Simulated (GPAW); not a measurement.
## How the form of the self-energy moves the gap of FeS2 (Marcasite)

Aim: compare treatments of exchange, screening and correlation for the gap of FeS2 (Marcasite).

Main program and level: GPAW 26.7.0; LDA and many-body steps on it, plane waves.

The database entry behind the starting cell differs from later determinations by our own check (an axis about 0.6 % short against later determinations), so it need not match the best structure at ambient conditions.

**1. The structure**

The structure is orthorhombic, space group Pnnm (No. 58). The conventional cell has a = 4.440 Å, b = 5.390 Å, c = 3.370 Å, α = 90.00°, β = 90.00°, γ = 90.00°. Nearest to Fe lie 6 S at 2.21 to 2.24 Å. S has 3 Fe at 2.21 to 2.24 Å and 1 S at 2.25 Å nearest. Farther neighbours and most contacts between anions are not listed.

As a file:

```cif
data_structure
_symmetry_space_group_name_H-M 'Pnnm'
_symmetry_Int_Tables_number 58
_cell_length_a 4.4400
_cell_length_b 5.3900
_cell_length_c 3.3700
_cell_angle_alpha 90.000
_cell_angle_beta 90.000
_cell_angle_gamma 90.000
_cell_volume 80.65
loop_
_atom_site_label
_atom_site_type_symbol
_atom_site_symmetry_multiplicity
_atom_site_Wyckoff_symbol
_atom_site_fract_x
_atom_site_fract_y
_atom_site_fract_z
_atom_site_occupancy
Fe1 Fe 2 a 0.00000 0.00000 0.00000 1
S1 S 4 g 0.20300 0.37500 0.00000 1
```

The cell and positions come from the Crystallography Open Database and are kept as given unless a step says otherwise.

**2. Empty states on the mesh, 4×4×4 mesh, 141 bands**

This step: GPAW 26.7.0; DFT, LDA, plane waves, PAW.

The sums over transitions need many empty states on a uniform mesh; this step solves for them.

run.py

```python
import json
import numpy as np
from gpaw.mpi import world
from gpaw import GPAW

calc = GPAW('gs.gpw').fixed_density(kpts={'size': (4, 4, 4), 'gamma': True},
    nbands=164,
    convergence={'bands': 141},
    txt='nscf.txt')
calc.write('full.gpw', mode='all')
res = {}
kpts = calc.get_ibz_k_points()
res['kpts'] = kpts
res['eigenvalues'] = [calc.get_eigenvalues(kpt=k) for k in range(len(kpts))]
res['n_electrons'] = calc.get_number_of_electrons()

if world.rank == 0:
    with open('result.json', 'w') as f:
        json.dump(res, f, default=lambda x: x.tolist())
```

Started as:

```sh
mpirun -n 4 gpaw python run.py
```

Numbers of over 12 decimals in the logs are rounded to 6 here.

What it wrote:

```text
Diagonalizing LCAO Hamiltonian
Converting LCAO to pw mode
convergence criteria:
- Maximum integral of absolute [eigenst]ate change: 4e-08 eV^2 / valence electron
maximum number of iterations: 100

SCF iterations
|iter     |     time |      energy | eigst |  dens |
|iter:   1|  |             | +4.23 |       |
|iter:   2|  |             | +3.08 |       |
|iter:   3|  |             | +1.88 |       |
[...]
|iter:  15|  |             | -6.77 |       |
|iter:  16|  |             | -7.30 |       |
|iter:  17|  |             | -7.59c|       |
SCF steps: 17
  __  _  _
 | _ |_)|_||  |
 |__||  | ||/\| - 26.7.0

Input parameters:
  mode=PW(ecut=600.0),
  convergence={'bands': 141},
  gpts=array([27, 32, 20]),
  kpts=MonkhorstPack(size=(4, 4, 4), gamma=True),
  maxiter=100,
  nbands=164,
  occupations=Occupations(name='fermi-dirac', width=0.001, fixmagmom=False),
  parallel={},
  xc=XC(name='LDA')
# Writing to full.gpw (mode='all')
  [... matrices ...]

timing:  # [seconds]
  Total: 0.119  # ━━━━━━━━━━━━━━━━━━━━━━━━━━━━━━━━━━━━━━━━━━━━━━━━━━━━━━━━━━━
```

It took 69 s on 4 MPI ranks of Intel Xeon Platinum 8375C at 2.90GHz (Ice Lake), shared host; peak memory 1.1 GiB.

Numbers from this step:

```yaml
gap: 0.7619 eV
k_of_the_valence_top: 0.25, 0, 0.25
k_of_the_conduction_bottom: 0, 0.5, 0.5
least_direct_gap: 1.072 eV
k_points_computed: 30
lowest_point_of_the_top_converged_band_above_the_valence_top: 59.9815 eV
```

On this mesh the gap is 0.762 eV.

**3. G0W0, Godby-Needs plasmon pole**

Now the one-shot GW correction: screening in the RPA, then the self-energy of the levels asked for.

This step: G0W0 with a vertex from the rALDA kernel on LDA, plane waves, PAW.

run.py

```python
import json
import numpy as np
from gpaw.mpi import world
from gpaw.response.g0w0 import G0W0

gw = G0W0('full.gpw',
    filename='gw',
    kpts=[0, 8, 10, 13],
    bands=(18, 22),
    ecut=80,
    nbands=131,
    integrate_gamma='WS',
    ppa=True,
    xc='rALDA',
    fxc_mode=None,
    fxc_modes=['GWP', 'GWS', 'GWG'],
    do_GW_too=True)
gw.calculate()
res = {mode: {k: v for k, v in r.items() if k != 'sigma_eskwn'}
       for mode, r in gw.all_results.items()}

if world.rank == 0:
    with open('result.json', 'w') as f:
        json.dump(res, f, default=lambda x: x.tolist())
```

Started as:

```sh
mpirun -n 4 gpaw python run.py
```

What it wrote:

```text
Using integrator: PointIntegrator
FrequencyGridDescriptor(from 0.000+0.000j to 0.000+27.211j eV, 2 points)
Nonperiodic BCs:  [False False False]
Using integrator: PointIntegrator
FrequencyGridDescriptor(from 0.000+0.000j to 0.000+27.211j eV, 2 points)
Nonperiodic BCs:  [False False False]
  ___  _ _ _
 |   || | | |
 | | || | | |
 |__ ||_____|
 |___|

BZ k-points: Symmetries present (total): 4

  [... matrices ...]
64 k-points: 4 x 4 x 4 Monkhorst-Pack grid + [1/8,1/8,1/8]
30 k-points in the irreducible part of the Brillouin zone
       k-points in crystal coordinates                weights
   0:     0.00000000    0.00000000    0.00000000          1/64
   1:     0.00000000    0.00000000    0.25000000          2/64
   2:     0.00000000    0.00000000    0.50000000          1/64
   3:     0.00000000    0.25000000    0.00000000          2/64
   4:     0.00000000    0.25000000    0.25000000          4/64
   5:     0.00000000    0.25000000    0.50000000          2/64
   6:     0.00000000    0.50000000    0.00000000          1/64
   7:     0.00000000    0.50000000    0.25000000          2/64
   8:     0.00000000    0.50000000    0.50000000          1/64
   9:     0.25000000   -0.25000000    0.00000000          2/64
          ...
  29:     0.50000000    0.50000000    0.50000000          1/64

Distributing spins, k-points and bands (1 x 4 x 4) over 4 processes
Number of blocks: 1

Quasi particle states:
k-points (IBZ indices): [0, 8, 10, 13]
Band range: (18, 22)
  [... matrices ...]
Computational parameters:
Plane wave cut-off: 80 eV
Number of bands: 131
Coulomb cutoff: None
Broadening: 0.1 eV

fxc modes: GW, GWG, GWP, GWS
Kernel: rALDA
Using Godby-Needs plasmon-pole approximation:
  Fitting energy: i*E0, E0 = 1.000 Hartree
Summing all q:

Calculating screened Coulomb potential
No Coulomb truncation
FrequencyGridDescriptor(from 0.000+0.000j to 0.000+27.211j eV, 2 points)
Removing empty qpoint cache files...

Calculating chi0 body with:
    Ground state adapter containing:
    Number of spins: 1
    Number of kpoints: 64
    Number of irreducible kpoints: 30
    Number of completely occupied states: 20
    Number of partially occupied states: 20
    Occupied states memory: 5.2734375 M / cpu

    Linear response parametrization:
    q_c: [0.0, 0.0, 0.0]
    Number of frequency points: 2
    Planewave cutoff: 80.0
    Number of bands: 131
    Number of planewaves: 125
    Broadening (eta): 1e-06
    comm.size: 4
    kncomm.size: 4
    blockcomm.size: 1

    Memory estimate of potentially large arrays:
        chi0_wGG: 0.476837 M / cpu
Integrating chi0 body.

Symmetries of q_c:
    Direct symmetries (Uq -> q): 4
    Indirect symmetries (TUq -> q): 0
In total 4 allowed symmetries.

  [... matrices ...]
30 groups of equivalent kpoints. 53.125% reduction.

Integral kind: response function
Integrating chi0 head and wings.

Symmetries of q_c:
    Direct symmetries (Uq -> q): 4
    Indirect symmetries (TUq -> q): 0
In total 4 allowed symmetries.

  [... matrices ...]
30 groups of equivalent kpoints. 53.125% reduction.

Integral kind: response function wings
Calculating rALDA kernel at 80.0 eV cutoff
q point 0 complete
q point 1 complete
q point 2 complete
q point 3 complete
q point 4 complete
q point 5 complete
[...]
q point 13 complete
q point 14 complete
q point 15 complete
[... the further q-points ...]

Results:
f:      Occupation numbers
eps:     KS-eigenvalues [eV]
vxc:     KS vxc [eV]
exx:     Exact exchange [eV]
sigma:   Self-energies [eV]
dsigma:  Self-energy derivatives
Z:       Renormalization factors
qp:      QP-energies [eV]

k-point 0 (0): (0.000, 0.000, 0.000)                GWP
band       f     eps     vxc     exx   sigma  dsigma       Z      qp
                                                                  GWP
  18   1.000   8.589 -29.479 -33.436   5.007  -0.458   0.686   9.309
  19   1.000   8.831 -28.649 -30.392   2.791  -0.433   0.698   9.562
  20   0.000  10.541 -16.007 -11.995  -3.294  -0.282   0.780  11.102
  21   0.000  10.759 -30.646 -25.942  -3.384  -0.432   0.698  11.681
                                                                  GWS
  18   1.000   8.589 -29.479 -33.436   4.929  -0.407   0.711   9.280
  19   1.000   8.831 -28.649 -30.392   2.902  -0.381   0.724   9.670
[...]
GWG
[...]
GW
[...]
k-point 1 (8): (0.000, 0.500, 0.500)                GWP
band       f     eps     vxc     exx   sigma  dsigma       Z      qp
                                                                  GWP
[...]
GWS
[...]
GWG
[...]
GW
[...]
k-point 2 (10): (0.250, -0.250, 0.250)                GWP
band       f     eps     vxc     exx   sigma  dsigma       Z      qp
                                                                  GWP
[...]
GWS
[...]
GWG
[...]
GW
[...]
k-point 3 (13): (0.250, 0.000, 0.250)                GWP
band       f     eps     vxc     exx   sigma  dsigma       Z      qp
                                                                  GWP
[...]
GWS
[...]
GWG
[...]
GW
[...]
19   1.000   9.379 -28.454 -32.736   5.050  -0.407   0.711   9.925
  20   0.000  10.618 -27.311 -20.843  -4.982  -0.377   0.726  11.697
  21   0.000  10.994 -27.384 -21.845  -4.178  -0.378   0.726  11.982
```

It took 15 min on 4 MPI ranks; peak memory 4.2 GiB; 61 min of CPU time.

Numbers from this step:

| Property | Result |
| --- | --- |
| gap with the vertex in the polarisability | 1.084 eV |
| gap with the vertex in the self-energy | 1.476 eV |
| gap with the vertex in both | 1.315 eV |
| G0W0 gap on the mesh | 1.253 eV |
| least direct G0W0 gap on the computed points | 1.579 eV |
| Z at the valence top | 0.7109 |
| Z at the conduction bottom | 0.7889 |
| starting gap on the mesh | 0.7619 eV |
| k of the valence top | 0.25, 0, 0.25 |
| k of the conduction bottom | 0, 0, 0 |

The gap on the mesh goes from 0.76 eV to 1.25 eV, a correction of +0.49 eV.

**4. G0W0 with rALDA vertex**

run.py, as its differences from that of step 3:

```diff
@@ -9,4 +9,4 @@
     bands=(18, 22),
-    ecut=80,
-    nbands=131,
+    ecut=48,
+    nbands=60,
     integrate_gamma='WS',
@@ -14,5 +14,3 @@
     xc='rALDA',
-    fxc_mode=None,
-    fxc_modes=['GWP', 'GWS', 'GWG'],
-    do_GW_too=True)
+    fxc_mode='GWG')
 gw.calculate()
```

Started as:

```sh
mpirun -n 4 gpaw python run.py
```

What it wrote:

```text
Using integrator: PointIntegrator
FrequencyGridDescriptor(from 0.000+0.000j to 0.000+27.211j eV, 2 points)
Nonperiodic BCs:  [False False False]
Using integrator: PointIntegrator
FrequencyGridDescriptor(from 0.000+0.000j to 0.000+27.211j eV, 2 points)
Nonperiodic BCs:  [False False False]
  ___  _ _ _
 |   || | | |
 | | || | | |
 |__ ||_____|
 |___|

BZ k-points: Symmetries present (total): 4

  [... matrices ...]
64 k-points: 4 x 4 x 4 Monkhorst-Pack grid + [1/8,1/8,1/8]
30 k-points in the irreducible part of the Brillouin zone
       k-points in crystal coordinates                weights
   0:     0.00000000    0.00000000    0.00000000          1/64
   1:     0.00000000    0.00000000    0.25000000          2/64
   2:     0.00000000    0.00000000    0.50000000          1/64
[...]
9:     0.25000000   -0.25000000    0.00000000          2/64
          ...
  29:     0.50000000    0.50000000    0.50000000          1/64

Distributing spins, k-points and bands (1 x 4 x 4) over 4 processes
Number of blocks: 1

Quasi particle states:
k-points (IBZ indices): [0, 8, 10, 13]
Band range: (18, 22)
  [... matrices ...]
Computational parameters:
Plane wave cut-off: 48 eV
Number of bands: 60
Coulomb cutoff: None
Broadening: 0.1 eV

fxc modes: GWG
Kernel: rALDA
Using Godby-Needs plasmon-pole approximation:
  Fitting energy: i*E0, E0 = 1.000 Hartree
Summing all q:

Calculating screened Coulomb potential
No Coulomb truncation
FrequencyGridDescriptor(from 0.000+0.000j to 0.000+27.211j eV, 2 points)
Removing empty qpoint cache files...

Calculating chi0 body with:
    Ground state adapter containing:
    Number of spins: 1
    Number of kpoints: 64
    Number of irreducible kpoints: 30
    Number of completely occupied states: 20
[...]
Integrating chi0 body.

Symmetries of q_c:
    Direct symmetries (Uq -> q): 4
    Indirect symmetries (TUq -> q): 0
In total 4 allowed symmetries.

  [... matrices ...]
30 groups of equivalent kpoints. 53.125% reduction.

Integral kind: response function
Integrating chi0 head and wings.

Symmetries of q_c:
    Direct symmetries (Uq -> q): 4
    Indirect symmetries (TUq -> q): 0
In total 4 allowed symmetries.

  [... matrices ...]
30 groups of equivalent kpoints. 53.125% reduction.

Integral kind: response function wings
Calculating rALDA kernel at 48.0 eV cutoff
q point 0 complete
q point 1 complete
q point 2 complete
[...]
q point 14 complete
q point 15 complete
[... the further q-points ...]

Results:
f:      Occupation numbers
eps:     KS-eigenvalues [eV]
vxc:     KS vxc [eV]
exx:     Exact exchange [eV]
sigma:   Self-energies [eV]
dsigma:  Self-energy derivatives
Z:       Renormalization factors
qp:      QP-energies [eV]

k-point 0 (0): (0.000, 0.000, 0.000)                GWG
band       f     eps     vxc     exx   sigma  dsigma       Z      qp
                                                                  GWG
  18   1.000   8.589 -29.479 -33.436   5.451  -0.437   0.696   9.629
  19   1.000   8.831 -28.649 -30.392   3.466  -0.404   0.712  10.058
  20   0.000  10.541 -16.007 -11.995  -2.457  -0.248   0.801  11.787
[...]
k-point 1 (8): (0.000, 0.500, 0.500)                GWG
band       f     eps     vxc     exx   sigma  dsigma       Z      qp
                                                                  GWG
[...]
k-point 2 (10): (0.250, -0.250, 0.250)                GWG
band       f     eps     vxc     exx   sigma  dsigma       Z      qp
                                                                  GWG
[...]
k-point 3 (13): (0.250, 0.000, 0.250)                GWG
band       f     eps     vxc     exx   sigma  dsigma       Z      qp
                                                                  GWG
[...]
20   0.000  10.618 -27.311 -20.843  -4.033  -0.368   0.731  12.398
  21   0.000  10.994 -27.384 -21.845  -3.327  -0.368   0.731  12.612
```

The job ended after 3.6 min (4 MPI ranks; peak memory 2.4 GiB).

Numbers from this step:

- quasiparticle gap on the mesh: 1.532 eV
- least direct quasiparticle gap on the computed points: 1.729 eV
- Z at the valence top: 0.7111
- Z at the conduction bottom: 0.8013
- starting gap on the mesh: 0.7619 eV
- k of the valence top: 0.25, 0, 0.25
- k of the conduction bottom: 0, 0, 0

Against G0W0 in GPAW (4×4×4 mesh, 131 bands, screening to 80 eV, Godby-Needs plasmon pole), the gap moves by +0.278 eV.

**5. Side by side**

Times are wall times on 4 MPI ranks of Intel Xeon Platinum 8375C at 2.90GHz (Ice Lake), shared host, good to a factor of about two.

```csv
run,mesh,bands,screening cutoff (eV),DFT gap (eV),gap on the mesh (eV),direct (eV),time
"G0W0, Godby-Needs plasmon pole",4×4×4,131,80,0.762,1.253,1.579,15 min
G0W0 with rALDA vertex,4×4×4,60,48,0.762,1.532,1.729,3.6 min
```

**6. Results**

```yaml
g0w0_godby_needs_plasmon_pole: 1.253 eV
g0w0_with_ralda_vertex: 1.532 eV
known_limits: not at the basis limit; no spin polarisation; d states lean on the start; coarse k mesh
```

What this shows: G0W0 with rALDA vertex: +0.278 eV against G0W0, Godby-Needs plasmon pole, at other bands or cutoff, so not like for like. With the rALDA kernel as a vertex the gap is 1.08 eV (in the polarisability), 1.48 eV (in the self-energy) and 1.32 eV (in both), against 1.25 eV without. Bands and cutoff are finite, so the gap is not at the basis limit. The miss can reach some tenths of an eV and take either sign; the mesh is an error of its own. These stock PAW sets were not made for GW. The 4×4×4 mesh is coarse for this cell, which bears on the long-range parts of exchange and screening. The runs have no spin polarisation. For a closed low-spin shell that is the natural state; where a d or f shell is open it is a constraint, and the gap is then not the crystal's own. With d states at the gap, one-shot GW leans hard on its start.

[Paths, hosts, dates, memory and timing lines, banners, echoed tables and standing remarks are left out of the program output.]

[Logs are printed without paths, hosts, clocks, repeated set-up lines and the standing remarks that a program may print on its own settings, such as how far it seeks lower states.]

[Runs of the session that timed out or met a known fault of the program may be left out.]

[Hosts, paths, dates, database ids (printed as entryN), source tags and the programs' standing remarks are cut or masked in the printed files.]
